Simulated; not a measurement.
# A failed many-body run on LiBr (Fm-3m)

What is wrong with this input for LiBr (Fm-3m)?

Main program and level: unnamed code; G0W0 on PBE, plane waves, PAW; PAW set soft_1.

### 1. Starting point

It takes space group Fm-3m (No. 225, cubic). The conventional cell has a = 5.501 Å, b = 5.501 Å, c = 5.501 Å, α = 90.00°, β = 90.00°, γ = 90.00°. Nearest to Li lie 6 Br at 2.75 Å. Nearest to Br lie 6 Li at 2.75 Å. Farther neighbours and most contacts between anions are not listed.

As a file:

```cif
data_structure
_symmetry_space_group_name_H-M 'P 1'
_symmetry_Int_Tables_number 1
_cell_length_a 3.8900
_cell_length_b 3.8900
_cell_length_c 3.8900
_cell_angle_alpha 60.000
_cell_angle_beta 60.000
_cell_angle_gamma 60.000
_cell_volume 41.62
loop_
_atom_site_label
_atom_site_type_symbol
_atom_site_fract_x
_atom_site_fract_y
_atom_site_fract_z
_atom_site_occupancy
Li1 Li 0.00000 0.00000 0.00000 1
Br2 Br 0.50000 0.50000 0.50000 1
```

The cell and positions come from the Crystallography Open Database and are kept as given unless a step says otherwise.

### 2. First try

input.yaml reads:

```yaml
crystal:
  lattice:
    - [0.0, 2.75065, 2.75065]
    - [2.75065, 0.0, 2.75065]
    - [2.75065, 2.75065, 0.0]
  atoms:
    - { symbol: Li, position: [0.0, 0.0, 0.0] }
    - { symbol: Br, position: [0.5, 0.5, 0.5] }
kpoints:
  mp_grid: { grid: [4, 4, 4] }
hamiltonian:
  xc: pbe
  pseudopotentials: { kind: paw, paw: { folder: soft_1 } }
scf:
  occupations: { method: fixed }
gw:
  n_empty_bands: 4
  ecut_chi: 40
  qp_bands: [v2, c2]
  qp_kpoints: band_edges
  screening: { model: contour_deformation }
```

Run with:

```console
> dft run input.yaml --threads 24 --pin off --max-ram 82944MiB --backend cuda --events-out ev --progress --plain --runs-dir out --devices 1 --max-vram 78GiB
```

Numbers of over 12 decimals in the logs are rounded to 6 here.

The log of the run:

```text
GPUs: using 1 of 1 available (devices: 1).
Engine: dft, aarch64-unknown-linux-gnu
Pseudopotentials: kind: paw
Pseudopotential: Li, paw, valence charge 3, recommended cutoff 420 eV (normal), soft_1/Li.paw
Pseudopotential: Br, paw, valence charge 7, recommended cutoff 420 eV (normal), soft_1/Br.paw
Functional definition: PBE
  parameter kappa = 0.804
  parameter beta = 0.066725
  exchange = pbe_x(kappa = kappa, mu = beta*pi^2/3)
  correlation = pbe_c(beta = beta)
device memory: the entry about to start is reckoned to put 1.7 GiB on a device that reports 167.1 GiB free (of which the cap on the GPU budget leaves the run 78.0 GiB)
GPU FFT provider: cuFFT
GPU libraries: cuBLAS 13.8.1, cuFFT 12.4.0, cuSOLVER 12.3.2
GPU matrix products: emulated (plane waves: as basis.precision tells), large ones in fixed point in workspaces of 1.00 GiB
Crystal: 2 atoms, lattice volume = 41.623 Å³
Basis set: ecut = 420 eV, 869 PW (Γ)
Bands: 9, of which v1, the nominal top of the filled ones, is band 5 counted from 1 (4 counted from 0)
Symmetry: 48 space group operations
Space group: Fm-3m (ITA 225), of the structure as read, at distance tolerance 3.5e-5 Å
k-points: 8 of 64
Non-local potential: Li, projectors of the file, l = 0: 3, l = 1: 2, l = 2: 1
Non-local potential: Br, projectors of the file, l = 0: 2, l = 1: 2, l = 2: 2
PAW form: soft (Blöchl's): semilocal exchange-correlation on the pseudo side does not see the compensation charge
PAW one-centre angular grid: Li, 110 points (default); XC on 96 Gauss nodes
PAW one-centre angular grid: Br, 110 points (default); XC on 64 Gauss nodes
Initial density: superposition of atomic densities (chi_scale 0.1, normalization cell, long waves kept (reshape's long-wave potential 0.00 eV rms))
Initial wavefunctions: pseudopotential atomic-orbital guess
GPU buffer pool allocated for 19683 grid points (all kernels)
GPU transforms: local potential and band sums: pruned to the plane-wave sphere, on 25×25×25
Functional: x = pbe(κ = 0.804, μ = 0.219515), c = pbe(β = 0.066725)
SCF iter   1: F=—  HF=-2990.960775 eV  |F-HF|=—  |Δ(HF+E_count)|=         —  Δρ=2.40e-2  dr2=1.73e-1  ethr=3.10e-3  ⟨swp⟩=4.5  Hψ=395  notcnv=0  defer=6
preconditioner: auto → none  [insulator: Δε(μ)=4.559 eV  Ē_g=12.583 eV  n_scr=8 (ndim 8)  ℏωp=16.3 eV  f_vac=0.000  ε∞_Penn≈2.7]
SCF iter   2: F=—  HF=-2990.957054 eV  |F-HF|=—  |Δ(HF+E_count)|=   3.72e-3  Δρ=1.14e-2  dr2=3.53e-2  ethr=1.73e-3  ⟨swp⟩=2.0  Hψ=159  notcnv=0  defer=9
SCF iter   3: F=—  HF=-2990.962685 eV  |F-HF|=—  |Δ(HF+E_count)|=   5.63e-3  Δρ=1.52e-3  dr2=6.86e-4  ethr=3.53e-4  ⟨swp⟩=3.0  Hψ=133  notcnv=0  defer=11
SCF iter   4: F=—  HF=-2990.962980 eV  |F-HF|=—  |Δ(HF+E_count)|=   2.94e-4  Δρ=2.77e-4  dr2=3.63e-5  ethr=6.86e-6  ⟨swp⟩=2.2  Hψ=119  notcnv=0  defer=12
SCF iter   5: F=—  HF=-2990.963020 eV  |F-HF|=—  |Δ(HF+E_count)|=   4.05e-5  Δρ=3.64e-5  dr2=4.53e-7  ethr=3.63e-7  ⟨swp⟩=2.0  Hψ=117  notcnv=0  defer=12
SCF iter   6: F=-2990.963020 eV  HF=-2990.963020 eV  |F-HF|=4.55e-9  |Δ(HF+E_count)|=   1.95e-7  Δρ=2.84e-6  dr2=2.49e-9  ethr=1.00e-9  ⟨swp⟩=4.9  Hψ=337  notcnv=0
SCF 1 converged in 6 iterations: F = -2990.963020 eV  dr2 = 2.49e-9
[...]
device memory: the entry about to start is reckoned to put 2.6 GiB on a device that reports 167.2 GiB free (of which the cap on the GPU budget leaves the run 78.0 GiB)
NSCF: frozen V_eff on 8 k-points
[...]
device memory: the entry about to start is reckoned to put 1.7 GiB on a device that reports 167.2 GiB free (of which the cap on the GPU budget leaves the run 78.0 GiB)
NSCF: frozen V_eff on 8 k-points
G₀W₀ screening: q 1/8
[... further progress lines ...]
device memory: the entry about to start is reckoned to put 0.3 GiB on a device that reports 165.6 GiB free (of which the cap on the GPU budget leaves the run 78.0 GiB)
NSCF: frozen V_eff on 1 k-points
SCF converged after 6 iterations
Free energy (F): -2990.963020 eV
Harris-Foulkes:  -2990.963020 eV  (|F-HF|=4.55e-9)
Internal energy: -2990.963020 eV  (E = F + TS)
E sigma→0 (E₀):  -2990.963020 eV
Fermi energy:    2.057130 eV
--- Per-component energies (eV) ---
  E_band       = -102.014975
  E_kinetic    = 148.563826
  E_local      = -299.719913  (includes V_loc(G=0)·N_el)
  E_nonlocal   = 31.631732
  E_hartree    = 80.764946
  E_xc         = -206.650239
  E_vxc        = -121.444383  (∫ρ·V_xc dr)
  E_paw        = -2337.628519  (= ΣΔE_a)
  E_vpaw       = -22.576369  (= ΣTr[D̂ρ^β])
  E_aug_tail   = 0.000252  (compensation charges beyond the density's cutoff)
  E_ewald      = -407.925104
  E_smearing   = -0.000000  (= −TS)
  E_closure    = 0.000000  (closes the sum)
  Σ components = -2990.963020   (vs F -2990.963020, Δ=0.00e0)
--- Band table (eV; the first three rows and the last of 8) ---
  k-point 0: bands = ["-42.3476", "-11.3737", "2.0571", "2.0571", "2.0571", "6.9927", "12.5654", "12.5654", "12.5654"]
  k-point 1: bands = ["-42.3471", "-11.1501", "0.3822", "1.9190", "1.9190", "8.0235", "11.2512", "11.2512", "11.7920"]
  k-point 2: bands = ["-42.3466", "-10.9024", "-0.8223", "1.7958", "1.7958", "7.6798", "10.1608", "10.1608", "13.8097"]
  k-point 7: bands = ["-42.3462", "-10.7167", "-0.0815", "-0.0815", "0.9176", "10.0645", "10.6228", "11.5075", "11.5075"]
--- G₀W₀: contour deformation, 5 samples at zero and on the imaginary axis and 2 off it, 64 q-points, 4 empty bands' worth ---
  eigenvalues of the whole cell's RPA ε∞ on this k-mesh (on a slab, of 1 + 4πα/V) = 3.2556, 3.2556, 3.2556; static W/v taken at q = 0 is 0.307166
  bands read: the sum over 9 bands ends inside a degenerate multiplet in 2 slots, whose members it reads at an even weight; the widest, k=3: bands 9 to 10 (counted from 1) at 1/2 each
  gw.qp_kpoints: band_edges: 7 of 8 stored k-points solved, in 1 pass; an edge of the gap read off the rows below is read off those points alone
    valence top: of the k-points left out ik 7 came nearest to being solved in a further pass, in band 5 (counted from 1, as in the quasiparticle table): it holds the edge there only if its correction is more favourable than any solved in that band by at least 1.140 eV; those differ by 0.261 eV
    conduction bottom: of the k-points left out ik 7 came nearest to being solved in a further pass, in band 6 (counted from 1, as in the quasiparticle table): it holds the edge there only if its correction is more favourable than any solved in that band by at least 3.072 eV; those differ by 0.341 eV
  `?` marks the rows in doubt; gw_qp.tsv's column doubts and the gw_qp event give each row's grounds
    ik  band        ε_KS         Σx   Σc(E_QP)       V_xc       Z   E_QP_lin       E_QP  E_QP is
     0     4      2.0571   -19.9210     3.0536   -16.2619  0.8205     1.4473     1.4517  root
     0     5      2.0571   -19.9210     3.0536   -16.2619  0.8205     1.4473     1.4517  root
     0     6      6.9927    -6.1702    -2.5218   -10.3937  0.8524     8.7234     8.6944  root
     0     7     12.5654    -4.3730    -1.9321    -9.0818  0.8780    15.4549    15.3422  root ?
     1     4      1.9190   -19.8281     3.0704   -16.1181  0.8195     1.2745     1.2794  root
     1     5      1.9190   -19.8281     3.0704   -16.1181  0.8195     1.2745     1.2794  root
     1     6      8.0235    -5.5131    -2.4395    -9.8299  0.8548     9.9378     9.9006  root
     1     7     11.2512    -3.8139    -2.3948    -8.6466  0.8591    13.7727    13.6891  root
     2     4      1.7958   -19.7837     3.0938   -16.0171  0.8184     1.1175     1.1231  root
     2     5      1.7958   -19.7837     3.0938   -16.0171  0.8184     1.1175     1.1231  root
     2     6      7.6798    -4.5515    -2.3598    -8.7017  0.8591     9.5016     9.4701  root
     2     7     10.1608    -3.8098    -2.3667    -8.4445  0.8605    12.4897    12.4289  root
     3     4      1.4416   -19.2364     3.1074   -15.3805  0.8149     0.6860     0.6932  root
     3     5      1.4416   -19.2364     3.1074   -15.3805  0.8149     0.6860     0.6932  root
     3     6      9.2158    -6.4807    -2.5014   -11.0248  0.8481    11.3089    11.2585  root
[...]
5     7     10.8195    -3.9131    -2.4700    -8.7533  0.8557    13.2655    13.1897  root
     6     4      0.9207   -18.8295     3.1839   -14.7787  0.8092     0.0436     0.0538  root
     6     5      0.9207   -18.8295     3.1839   -14.7787  0.8092     0.0436     0.0538  root
     6     6      8.2933    -4.9657    -2.4031    -9.2219  0.8544    10.1820    10.1462  root
     6     7      9.1702    -3.8944    -2.1046    -7.9124  0.8679    11.1200    11.0836  root
```

Wall time 1.5 s (1 × NVIDIA GB200 (shared by 2 runs) with 24 threads of Arm Neoverse V2, shared host); peak memory 1 GiB; 3.4 s of CPU time.

In the SCF lines HF is the Harris–Foulkes energy and dr2 the Hartree energy of the density residual, in eV; the loop may stop once dr2 is under the threshold and the program's other checks hold. Hψ counts applications of the Hamiltonian.

**What went wrong?**

The run ended normally, though the input holds a fault or crude settings.

The fault: four empty bands in G0W0. The sums over empty states are cut off almost at the gap, so screening and correlation are far from complete.

It printed a gap of 7.24 eV, which is an artefact of the settings.

### 3. A better input

G0W0 replaces the xc potential by the self-energy, built once from these orbitals. Only a window of levels is corrected, while the sums run over the empty bands that the input names. This step takes PAW set soft_1 files.

Edit input.yaml of step 2 so:

```diff
@@ -9,3 +9,3 @@
 kpoints:
-  mp_grid: { grid: [4, 4, 4] }
+  mp_grid: { grid: [6, 6, 6] }
 hamiltonian:
@@ -16,4 +16,4 @@
 gw:
-  n_empty_bands: 4
-  ecut_chi: 40
+  n_empty_bands: 124
+  ecut_chi: 120
   qp_bands: [v2, c2]
```

The log of the run:

```text
GPUs: using 1 of 1 available (devices: 1).
[...]
GPU FFT provider: cuFFT
GPU libraries: cuBLAS 13.8.1, cuFFT 12.4.0, cuSOLVER 12.3.2
[...]
Crystal: 2 atoms, lattice volume = 41.623 Å³
Basis set: ecut = 420 eV, 869 PW (Γ)
Bands: 9, of which v1, the nominal top of the filled ones, is band 5 counted from 1 (4 counted from 0)
[... 1 set-up line as in the run before ...]
[...]
k-points: 16 of 216
[...]
GPU buffer pool allocated for 19683 grid points (all kernels)
[...]
SCF iter   1: F=—  HF=-2990.973075 eV  |F-HF|=—  |Δ(HF+E_count)|=         —  Δρ=2.41e-2  dr2=1.80e-1  ethr=3.10e-3  ⟨swp⟩=4.4  Hψ=814  notcnv=0  defer=15
[...]
SCF iter   6: F=-2990.973283 eV  HF=-2990.973283 eV  |F-HF|=3.16e-9  |Δ(HF+E_count)|=   3.50e-7  Δρ=2.99e-6  dr2=3.38e-9  ethr=1.00e-9  ⟨swp⟩=5.3  Hψ=667  notcnv=0
SCF 1 converged in 6 iterations: F = -2990.973283 eV  dr2 = 3.38e-9
[...]
0     4      2.0489   -19.8568     2.0988   -16.2632  0.8007     0.5306     0.5541  root
     0     5      2.0489   -19.8568     2.0988   -16.2632  0.8007     0.5306     0.5541  root
     0     6      6.9876    -6.2597    -3.5011   -10.3967  0.8384     7.6267     7.6235  root
     0     7     12.5616    -4.3974    -3.9375    -9.0857  0.8226    13.3192    13.3125  root
     1     4      1.9778   -19.8081     2.1169   -16.1853  0.8003     0.4477     0.4719  root
     1     5      1.9778   -19.8081     2.1169   -16.1853  0.8003     0.4477     0.4719  root
     1     6      7.7677    -6.3665    -3.5750   -10.6220  0.8345     8.4522     8.4483  root
     1     7     11.6253    -4.7398    -3.9499    -9.4092  0.8207    12.3509    12.3449  root
[...]
14     4      0.2888   -18.0684     2.5072   -13.8781  0.7887    -1.4334    -1.3944  root
    14     5      1.2181   -19.0038     2.2812   -15.1248  0.7958    -0.4100    -0.3797  root
    14     6      9.7268    -4.6929    -3.7983    -9.2420  0.8294    10.4832    10.4777  root
    14     7      9.9356    -5.2927    -3.7754    -9.8403  0.8259    10.7137    10.7077  root
[key lines of the parts left out:]
SCF converged after 6 iterations
Free energy (F): -2990.973283 eV
Fermi energy:    2.048908 eV
```

Run time: 3.5 s. Hardware: 1 × NVIDIA GB200 (shared by 2 runs) with 24 threads; peak memory 1.1 GiB; 11 s of CPU time.

This step gave:

- bands summed: 129
- RPA ε∞ on this mesh (eigenvalues): 3.164, 3.164, 3.164
- plane waves in the screening matrix: 137
- q-points in the mesh: 216
- G0W0 gap on the mesh: 7.069 eV
- k of the valence top: 0, 0, 0
- k of the conduction bottom: 0, 0, 0
- starting gap on the mesh: 4.939 eV
- Z at the valence top: 0.8007
- Z at the conduction bottom: 0.8384
- least direct G0W0 gap on the computed points: 7.069 eV

The gap on the mesh goes from 4.94 eV to 7.07 eV, a correction of +2.13 eV. Between the two edge states, bare exchange in place of the xc potential would open the gap by 7.73 eV, and correlation takes back 5.60 eV.

### 4. Results

```json
{
 "first try": "converged after 1.5 s",
 "better run": "G0W0 gap on the mesh 7.07 eV (6×6×6 mesh, 124 empty bands, screening to 120 eV, PAW set soft_1 files)"
}
```

The second run differs in: mesh, empty bands and screening cutoff (eV). Bands and cutoff are finite, so the gap is not at the basis limit. The miss can reach some tenths of an eV and take either sign; the mesh is an error of its own. The many-body steps are scalar-relativistic: spin-orbit coupling is not in them.

[Paths, hosts, dates, memory and timing lines, banners, echoed tables and standing remarks are left out of the program output.]

[Logs are printed without paths, hosts, clocks, repeated set-up lines and the standing remarks that a program may print on its own settings, such as how far it seeks lower states.]

[Runs of the session that timed out or met a known fault of the program may be left out.]

[Cells called generated may have been cut or substituted from an entry of the Crystallography Open Database or the Materials Project.]

[Hosts, paths, dates, database ids (printed as entryN), source tags and the programs' standing remarks are cut or masked in the printed files.]
